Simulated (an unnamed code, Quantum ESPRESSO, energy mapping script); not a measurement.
**CuF2 monolayer: exchange couplings from total energies**

Aim: the exchange couplings of CuF2 monolayer from the energies of a few collinear orders, and the ordering temperature that they give.

Program: Quantum ESPRESSO 7.5. Level of theory: PBE with U = 6.6 eV on Cu d, ortho-atomic projectors; plane waves, U on orthogonalised atomic orbitals unless named otherwise, collinear spin, no spin–orbit coupling. Results are calculated unless marked as measured.

## (1) The starting structure

The cell holds 3 atoms: 1 Cu and 2 F. Its edges and angles: a = 3.733 Å, b = 3.733 Å, c = 15.000 Å, α = 90.0°, β = 90.0°, γ = 90.0°. It derives from CuF2. one layer cut from the bulk crystal, unrelaxed, 15 A of vacuum. Vacuum lies along c.

The cell comes from a database of computed structures, and need not be the one that the compound takes in experiment.

The U corrects the self-interaction that lets semilocal functionals spread d and f electrons too far. Its value here is typed, not computed. These runs use Quantum ESPRESSO.

## (2) Which atoms carry moments

One run in the crystal's own cell, under PBE with U = 4.8 eV on Cu d, ortho-atomic projectors, Quantum ESPRESSO with GBRV potentials, shows which elements keep a moment. Transition or f elements with 0.3 μB or more enter the spin model; moments induced on other atoms do not.

pw.in

```
&control
  calculation = 'scf'
  prefix = 'pw'
  outdir = './tmp/'
  pseudo_dir = './pseudo/'
  verbosity = 'low'
/
&system
  ibrav = 0
  nat = 3
  ntyp = 2
  ecutwfc = 45
  ecutrho = 360
  nbnd = 26
  occupations = 'smearing'
  smearing = 'fd'
  degauss = 0.00367493
  nspin = 2
  starting_magnetization(1) = 0.0526
/
&electrons
  conv_thr = 7.5e-09
  electron_maxstep = 120
  mixing_beta = 0.3
  mixing_mode = 'plain'
/
ATOMIC_SPECIES
  Cu 63.5460 Cu.upf
  F 18.9984 F.upf
CELL_PARAMETERS angstrom
  3.73279800 0.00000000 0.00000000
  0.00000000 3.73279800 0.00000000
  0.00000000 0.00000000 15.00000000
ATOMIC_POSITIONS crystal
  Cu 0.00000000 0.00000000 0.50000000
  F 0.50000000 0.00000000 0.50000000
  F 0.00000000 0.50000000 0.50000000
K_POINTS automatic
  7 7 1 0 0 0
HUBBARD {ortho-atomic}
U Cu-3d 4.8
```

Started as:

```console
> OMP_NUM_THREADS=1 mpirun -n 8 pw.x -nk 8 -in pw.in > pw.out
```

The program printed:

```text
Program PWSCF v.7.5 starts
[...]
unit-cell volume          =    1410.4472 (a.u.)^3
     number of atoms/cell      =            3
[...]
number of electrons       =        33.00
     number of Kohn-Sham states=           26
     kinetic-energy cutoff     =      45.0000  Ry
     charge density cutoff     =     360.0000  Ry
     scf convergence threshold =      7.5E-09
[...]
Exchange-correlation=  SLA  PW   PBX  PBC
[...]
Hubbard projectors: ortho-atomic
     Hubbard parameters of DFT+U (Dudarev formulation) in eV:
[...]
atomic species   magnetization
[...]
16 Sym. Ops., with inversion, found
[...]
number of k points=    10  Fermi-Dirac smearing, width (Ry)=  0.0037
[...]
Number of occupied Hubbard levels =    8.0000
     Atomic wfc used for Hubbard projectors are orthogonalized
[...]
iteration #  1     ecut=    45.00 Ry     beta= 0.30
[...]
Number of occupied Hubbard levels =    8.9453
[...]
total energy              =    -500.83435678 Ry
     estimated scf accuracy    <       0.42123115 Ry
     total magnetization       =     0.84 Bohr mag/cell
     absolute magnetization    =     0.97 Bohr mag/cell
     iteration #  2     ecut=    45.00 Ry     beta= 0.30
[...]
total energy              =    -500.93396456 Ry
     estimated scf accuracy    <       0.03671965 Ry
     total magnetization       =     0.90 Bohr mag/cell
     absolute magnetization    =     0.93 Bohr mag/cell
     iteration #  3     ecut=    45.00 Ry     beta= 0.30
[...]
total energy              =    -500.93800568 Ry
     estimated scf accuracy    <       0.01940110 Ry
     total magnetization       =     0.97 Bohr mag/cell
     absolute magnetization    =     1.00 Bohr mag/cell
[...]
total energy              =    -500.94076819 Ry
[...]
iteration # 12     ecut=    45.00 Ry     beta= 0.30
[...]
total energy              =    -500.94076823 Ry
     estimated scf accuracy    <          8.9E-09 Ry
     total magnetization       =     1.00 Bohr mag/cell
     absolute magnetization    =     1.05 Bohr mag/cell
     iteration # 13     ecut=    45.00 Ry     beta= 0.30
[...]
Magnetic moment per site  (integrated on atomic sphere of radius R)
     atom   1 (R=0.206)  charge= 16.1488  magn=  0.8121
     atom   2 (R=0.206)  charge=  6.2575  magn=  0.0829
     atom   3 (R=0.206)  charge=  6.2575  magn=  0.0829
     End of self-consistent calculation
     =================== HUBBARD OCCUPATIONS ===================
     ------------------------ ATOM    1 ------------------------
     Tr[ns(  1)] (up, down, total) =   4.95718  4.14984  9.10702
     Atomic magnetic moment for atom   1 =   0.80734
     SPIN  1
     eigenvalues:
       0.977  0.994  0.994  0.995  0.996
     eigenvectors (columns):
      -1.000  0.000  0.000  0.000  0.000
      -0.000 -0.212 -0.977  0.000  0.000
[...]
occupation matrix ns (before diag.):
[...]
SPIN  2
     eigenvalues:
[...]
eigenvectors (columns):
[...]
occupation matrix ns (before diag.):
[...]
0.000  0.000  0.000  0.200 -0.000
       0.000  0.000  0.000 -0.000  0.994
     Number of occupied Hubbard levels =    9.1070
 ------ SPIN UP ------------
          k = 0.0000 0.0000 0.0000 (  7213 PWs)   bands (ev):
  -117.0944 -74.9061 -74.9061 -73.5558 -26.6862 -26.0445  -9.4448  -9.3237
    -9.2392  -9.2392  -8.9053  -8.9053  -8.4912  -7.8386  -6.7094  -6.4741
    -6.4741  -0.4511   1.2883   1.6475   3.2170   3.3733   6.2064   6.3265
     8.2360   9.9117
          k = 0.0000 0.1429 0.0000 (  7223 PWs)   bands (ev):
[...]
7.8876   8.5484
          k = 0.0000 0.2857 0.0000 (  7211 PWs)   bands (ev):
[...]
7.1216   7.3398
[...]
------ SPIN DOWN ----------
[...]
k = 0.2857 0.4286 0.0000 (  7173 PWs)   bands (ev):
[...]
6.5505   7.0067
          k = 0.4286 0.4286 0.0000 (  7154 PWs)   bands (ev):
[...]
-9.3445  -9.0275  -9.0133  -7.1821  -6.2395  -5.9542  -5.9058  -5.6973
    -1.0287   3.1803   3.9174   5.3967   5.6435   5.8497   5.9170   6.8722
     6.9301   7.0054
     the Fermi energy is    -3.9279 ev
!    total energy              =    -500.94076829 Ry
     estimated scf accuracy    <          9.7E-10 Ry
     smearing contrib. (-TS)   =      -0.00000056 Ry
     internal energy E=F+TS    =    -500.94076773 Ry
     The total energy is F=E-TS. E is the sum of the following terms:
     one-electron contribution =   -1467.74504345 Ry
     hartree contribution      =     736.96932760 Ry
     xc contribution           =     -57.47079782 Ry
     ewald contribution        =     287.26152394 Ry
     Hubbard energy            =       0.04422200 Ry
     total magnetization       =     1.00 Bohr mag/cell
     absolute magnetization    =     1.05 Bohr mag/cell
     convergence has been achieved in  13 iterations
=------------------------------------------------------------------------------=
   JOB DONE.
=------------------------------------------------------------------------------=
```

Wall time 16 s (8 MPI ranks of Arm Neoverse V2, shared host); peak memory 1.7 GiB.

Spin moment in the sphere by atom:

| atom | spin moment in the sphere (μB) |
| --- | --- |
| Cu1 | 0.812 |
| F2 | 0.083 |
| F3 | 0.083 |

The run ends ferromagnetic; Cu carries the moments.

## (3) Parallel start in cell A (6 atoms)

Each cell gets its own parallel run on the same mesh, so that most of the mesh error cancels in the differences.

The potential files are GBRV's for PBE; pw.x takes the functional from them.

pw.in

```
&control
  calculation = 'scf'
  prefix = 'pw'
  outdir = './tmp/'
  pseudo_dir = './pseudo/'
  verbosity = 'low'
/
&system
  ibrav = 0
  nat = 6
  ntyp = 2
  ecutwfc = 45
  ecutrho = 360
  nbnd = 47
  occupations = 'smearing'
  smearing = 'fd'
  degauss = 0.00367493
  nspin = 2
  starting_magnetization(1) = 0.0526
/
&electrons
  conv_thr = 1.5e-08
  electron_maxstep = 120
  mixing_beta = 0.3
  mixing_mode = 'plain'
/
ATOMIC_SPECIES
  Cu 63.5460 Cu.upf
  F 18.9984 F.upf
CELL_PARAMETERS angstrom
  3.73279800 0.00000000 0.00000000
  0.00000000 7.46559600 0.00000000
  0.00000000 0.00000000 15.00000000
ATOMIC_POSITIONS crystal
  Cu 0.00000000 0.00000000 0.50000000
  Cu 0.00000000 0.50000000 0.50000000
  F 0.50000000 0.00000000 0.50000000
  F 0.50000000 0.50000000 0.50000000
  F 0.00000000 0.25000000 0.50000000
  F 0.00000000 0.75000000 0.50000000
K_POINTS automatic
  7 4 1 0 0 0
HUBBARD {ortho-atomic}
U Cu-3d 6.6
```

Started as:

```console
> OMP_NUM_THREADS=1 mpirun -n 8 pw.x -nk 4 -in pw.in > pw.out
```

The program printed:

```text
[banner, memory and clock lines left out]
Program PWSCF v.7.5 starts
[...]
unit-cell volume          =    2820.8944 (a.u.)^3
     number of atoms/cell      =            6
[...]
number of electrons       =        66.00
     number of Kohn-Sham states=           47
     kinetic-energy cutoff     =      45.0000  Ry
     charge density cutoff     =     360.0000  Ry
     scf convergence threshold =      1.5E-08
[...]
Exchange-correlation=  SLA  PW   PBX  PBC
[...]
Hubbard projectors: ortho-atomic
     Hubbard parameters of DFT+U (Dudarev formulation) in eV:
[...]
atomic species   magnetization
[...]
8 Sym. Ops., with inversion, found
[...]
number of k points=    12  Fermi-Dirac smearing, width (Ry)=  0.0037
[...]
Number of occupied Hubbard levels =   16.0000
     Atomic wfc used for Hubbard projectors are orthogonalized
[...]
iteration #  1     ecut=    45.00 Ry     beta= 0.30
[...]
Number of occupied Hubbard levels =   17.9064
[...]
total energy              =   -1001.63117565 Ry
     estimated scf accuracy    <       0.78873456 Ry
     total magnetization       =     1.94 Bohr mag/cell
     absolute magnetization    =     2.21 Bohr mag/cell
     iteration #  2     ecut=    45.00 Ry     beta= 0.30
[...]
total energy              =   -1001.83815251 Ry
     estimated scf accuracy    <       0.07665036 Ry
     total magnetization       =     2.00 Bohr mag/cell
     absolute magnetization    =     2.08 Bohr mag/cell
     iteration #  3     ecut=    45.00 Ry     beta= 0.30
[...]
total energy              =   -1001.84646545 Ry
     estimated scf accuracy    <       0.03978784 Ry
     total magnetization       =     2.00 Bohr mag/cell
     absolute magnetization    =     2.08 Bohr mag/cell
     iteration #  4     ecut=    45.00 Ry     beta= 0.30
[...]
total energy              =   -1001.84801408 Ry
     estimated scf accuracy    <       0.00988167 Ry
     total magnetization       =     2.00 Bohr mag/cell
     absolute magnetization    =     2.10 Bohr mag/cell
     iteration #  5     ecut=    45.00 Ry     beta= 0.30
[...]
total energy              =   -1001.84997628 Ry
     estimated scf accuracy    <       0.00019064 Ry
     total magnetization       =     2.00 Bohr mag/cell
     absolute magnetization    =     2.10 Bohr mag/cell
     iteration #  6     ecut=    45.00 Ry     beta= 0.30
[...]
total energy              =   -1001.85008597 Ry
     estimated scf accuracy    <       0.00013187 Ry
     total magnetization       =     2.00 Bohr mag/cell
     absolute magnetization    =     2.10 Bohr mag/cell
     iteration #  7     ecut=    45.00 Ry     beta= 0.30
[...]
total energy              =   -1001.85011352 Ry
     estimated scf accuracy    <       0.00001908 Ry
     total magnetization       =     2.00 Bohr mag/cell
     absolute magnetization    =     2.10 Bohr mag/cell
     iteration #  8     ecut=    45.00 Ry     beta= 0.30
[...]
total energy              =   -1001.85011360 Ry
     estimated scf accuracy    <       0.00000687 Ry
     total magnetization       =     2.00 Bohr mag/cell
     absolute magnetization    =     2.10 Bohr mag/cell
     iteration #  9     ecut=    45.00 Ry     beta= 0.30
[...]
total energy              =   -1001.85011565 Ry
     estimated scf accuracy    <       0.00001193 Ry
     total magnetization       =     2.00 Bohr mag/cell
     absolute magnetization    =     2.11 Bohr mag/cell
     iteration # 10     ecut=    45.00 Ry     beta= 0.30
[...]
total energy              =   -1001.85011878 Ry
     estimated scf accuracy    <       0.00000029 Ry
     total magnetization       =     2.00 Bohr mag/cell
     absolute magnetization    =     2.11 Bohr mag/cell
     iteration # 11     ecut=    45.00 Ry     beta= 0.30
[...]
total energy              =   -1001.85011902 Ry
     estimated scf accuracy    <       0.00000003 Ry
     total magnetization       =     2.00 Bohr mag/cell
     absolute magnetization    =     2.11 Bohr mag/cell
     iteration # 12     ecut=    45.00 Ry     beta= 0.30
[...]
total energy              =   -1001.85011912 Ry
     estimated scf accuracy    <       0.00000002 Ry
     total magnetization       =     2.00 Bohr mag/cell
     absolute magnetization    =     2.11 Bohr mag/cell
     iteration # 13     ecut=    45.00 Ry     beta= 0.30
[...]
Magnetic moment per site  (integrated on atomic sphere of radius R)
     atom   1 (R=0.206)  charge= 16.1450  magn=  0.8343
     atom   2 (R=0.206)  charge= 16.1450  magn=  0.8343
     atom   3 (R=0.206)  charge=  6.2618  magn=  0.0709
     atom   4 (R=0.206)  charge=  6.2618  magn=  0.0709
     atom   5 (R=0.206)  charge=  6.2618  magn=  0.0709
[...]
-0.000  0.993 -0.000  0.000  0.000
      -0.000 -0.000  0.993  0.000  0.000
       0.000  0.000  0.000  0.172 -0.000
       0.000  0.000  0.000 -0.000  0.995
     Number of occupied Hubbard levels =   18.1784
 ------ SPIN UP ------------
          k = 0.0000 0.0000 0.0000 ( 14385 PWs)   bands (ev):
  -117.1209-117.1209 -74.9535 -74.9529 -74.9528 -74.9528 -73.5419 -73.5419
   -26.6219 -26.3103 -26.0704 -26.0076 -12.6525 -10.7452 -10.3705 -10.3187
   -10.2323  -9.8047  -9.8047  -9.7985  -9.4742  -9.3474  -9.1642  -9.1642
    -8.8526  -7.7824  -7.2031  -7.0553  -6.9331  -6.6441  -6.3994  -6.3994
    -6.3443  -6.1980  -0.4515   1.2947   1.6422   2.2925   2.8456   3.2176
     3.3717   3.6233   4.1818   4.3454   4.6106   5.3693   6.0931
          k = 0.0000 0.1250 0.0000 ( 14414 PWs)   bands (ev):
  -117.1209-117.1209 -74.9534 -74.9529 -74.9529 -74.9529 -73.5419 -73.5419
   -26.5826 -26.3673 -26.0506 -26.0110 -12.4185 -10.8675 -10.6997 -10.4385
   -10.2576  -9.8996  -9.8038  -9.7994  -9.4751  -9.4628  -9.1050  -8.8882
    -8.4951  -7.6668  -7.2885  -7.2612  -6.7943  -6.6138  -6.4640  -6.4034
    -6.3707  -6.2283  -0.1763   1.4292   1.5592   1.8178   2.4097   3.1820
     3.3505   3.5566   4.2450   4.4368   5.3634   5.3787   6.0375
          k = 0.0000-0.2500 0.0000 ( 14430 PWs)   bands (ev):
  -117.1209-117.1209 -74.9532 -74.9532 -74.9529 -74.9528 -73.5419 -73.5419
   -26.4820 -26.4820 -26.0244 -26.0244 -11.7692 -11.7692 -10.5797 -10.5796
   -10.0944 -10.0944  -9.8016  -9.8016  -9.4754  -9.4754  -8.9855  -8.9855
[...]
3.7366   3.7366   4.0794   4.0794   6.1507   6.1509   6.2475
          k = 0.1429 0.0000 0.0000 ( 14379 PWs)   bands (ev):
  -117.1209-117.1208 -74.9534 -74.9530 -74.9530 -74.9528 -73.5419 -73.5419
[...]
3.6125   3.8284   4.3850   4.5657   4.8231   5.5318   6.3079
          k = 0.1429 0.1250 0.0000 ( 14403 PWs)   bands (ev):
  -117.1209-117.1209 -74.9534 -74.9530 -74.9530 -74.9529 -73.5419 -73.5419
[...]
3.5209   3.7942   4.3853   4.6507   5.5521   5.5888   6.2515
          k = 0.1429-0.2500 0.0000 ( 14408 PWs)   bands (ev):
  -117.1209-117.1209 -74.9532 -74.9532 -74.9530 -74.9530 -73.5419 -73.5419
[...]
3.8966   3.8966   4.3087   4.3087   6.2946   6.3462   6.3465
          k = 0.2857 0.0000 0.0000 ( 14387 PWs)   bands (ev):
  -117.1209-117.1208 -74.9535 -74.9533 -74.9533 -74.9528 -73.5419 -73.5418
[...]
4.2644   4.4354   4.9937   5.2233   5.4571   5.8753   6.0054
          k = 0.2857 0.1250 0.0000 ( 14389 PWs)   bands (ev):
  -117.1209-117.1208 -74.9534 -74.9533 -74.9533 -74.9529 -73.5419 -73.5418
[...]
4.0651   4.4384   4.7924   5.2732   6.0325   6.0919   6.1046
          k = 0.2857-0.2500 0.0000 ( 14406 PWs)   bands (ev):
  -117.1209-117.1208 -74.9533 -74.9533 -74.9531 -74.9531 -73.5419 -73.5419
[...]
4.3418   4.3418   4.9358   4.9358   6.2161   6.2161   6.4782
          k = 0.4286 0.0000 0.0000 ( 14343 PWs)   bands (ev):
  -117.1209-117.1208 -74.9535 -74.9535 -74.9535 -74.9528 -73.5419 -73.5418
[...]
4.2865   5.2062   5.2370   5.3786   5.8101   5.9973   6.0017
          k = 0.4286 0.1250 0.0000 ( 14347 PWs)   bands (ev):
[...]
k = 0.4286-0.2500 0.0000 ( 14326 PWs)   bands (ev):
[...]
------ SPIN DOWN ----------
          k = 0.0000 0.0000 0.0000 ( 14385 PWs)   bands (ev):
[...]
k = 0.0000 0.1250 0.0000 ( 14414 PWs)   bands (ev):
[...]
k = 0.0000-0.2500 0.0000 ( 14430 PWs)   bands (ev):
[...]
k = 0.1429 0.0000 0.0000 ( 14379 PWs)   bands (ev):
[...]
k = 0.1429 0.1250 0.0000 ( 14403 PWs)   bands (ev):
[...]
k = 0.1429-0.2500 0.0000 ( 14408 PWs)   bands (ev):
[...]
k = 0.2857 0.0000 0.0000 ( 14387 PWs)   bands (ev):
[...]
k = 0.2857 0.1250 0.0000 ( 14389 PWs)   bands (ev):
  -115.8333-115.8332 -73.3803 -73.3801 -73.3801 -73.3797 -72.9877 -72.9877
[...]
3.9839   4.4296   4.7206   5.2802   6.0190   6.0411   6.0474
          k = 0.2857-0.2500 0.0000 ( 14406 PWs)   bands (ev):
  -115.8333-115.8333 -73.3801 -73.3801 -73.3800 -73.3800 -72.9877 -72.9877
[...]
4.2659   4.2659   4.9267   4.9267   6.1689   6.1689   6.4640
          k = 0.4286 0.0000 0.0000 ( 14343 PWs)   bands (ev):
  -115.8333-115.8332 -73.3804 -73.3804 -73.3803 -73.3796 -72.9877 -72.9877
[...]
4.2353   5.1331   5.1595   5.3542   5.7671   5.9335   5.9973
          k = 0.4286 0.1250 0.0000 ( 14347 PWs)   bands (ev):
  -115.8333-115.8332 -73.3804 -73.3803 -73.3803 -73.3797 -72.9877 -72.9877
[...]
-1.8530  -0.6441   2.3046   2.7223   3.1294   3.5274   3.6834   4.2840
     4.3449   4.9991   5.2996   5.3102   5.3262   5.5101   5.9263
          k = 0.4286-0.2500 0.0000 ( 14326 PWs)   bands (ev):
  -115.8332-115.8332 -73.3804 -73.3803 -73.3800 -73.3800 -72.9877 -72.9877
   -26.0338 -26.0338 -25.8851 -25.8851 -10.9428 -10.9428 -10.3686 -10.3686
    -9.6674  -9.6674  -9.4084  -9.4084  -8.9646  -8.9646  -7.8723  -7.8723
    -6.6471  -6.6471  -6.5723  -6.5723  -6.1157  -6.1157  -5.8761  -5.8761
    -1.2003  -1.2003   2.7539   2.7539   2.9218   2.9218   4.1808   4.1808
     4.7139   4.7139   4.7518   4.7519   5.7626   5.7626   5.7964
     the Fermi energy is    -3.6630 ev
!    total energy              =   -1001.85011913 Ry
     estimated scf accuracy    <          4.1E-09 Ry
     smearing contrib. (-TS)   =      -0.00000000 Ry
     internal energy E=F+TS    =   -1001.85011913 Ry
     The total energy is F=E-TS. E is the sum of the following terms:
     one-electron contribution =   -2935.57673144 Ry
     hartree contribution      =    1474.06243615 Ry
     xc contribution           =    -114.96774383 Ry
     ewald contribution        =     574.52304787 Ry
     Hubbard energy            =       0.10887212 Ry
     total magnetization       =     2.00 Bohr mag/cell
     absolute magnetization    =     2.11 Bohr mag/cell
     convergence has been achieved in  13 iterations
```

The job ended after 47 s (8 MPI ranks; peak memory 2.5 GiB; 6.2 min of CPU time).

Spin moment in the sphere by atom:

| atom | spin moment in the sphere (μB) |
| --- | --- |
| Cu1 | 0.834 |
| Cu2 | 0.834 |
| F3 | 0.071 |
| F4 | 0.071 |
| F5 | 0.071 |
| F6 | 0.071 |

The run ends ferromagnetic.

(Continued in part 2 of 3.)

[Logs and program files are shortened in this print: banners, set-up blocks, solver, clock and traceback lines can be left out without a mark of their own.]

[Logs are printed without paths, hosts, clocks, repeated set-up lines and the standing remarks that a program may print on its own settings, such as how far it seeks lower states.]

[Hosts, paths, dates, database ids (printed as entryN), source tags and the programs' standing remarks are cut or masked in the printed files.]

[Where a cell is said to come from a database of computed structures, the database is the Materials Project.]
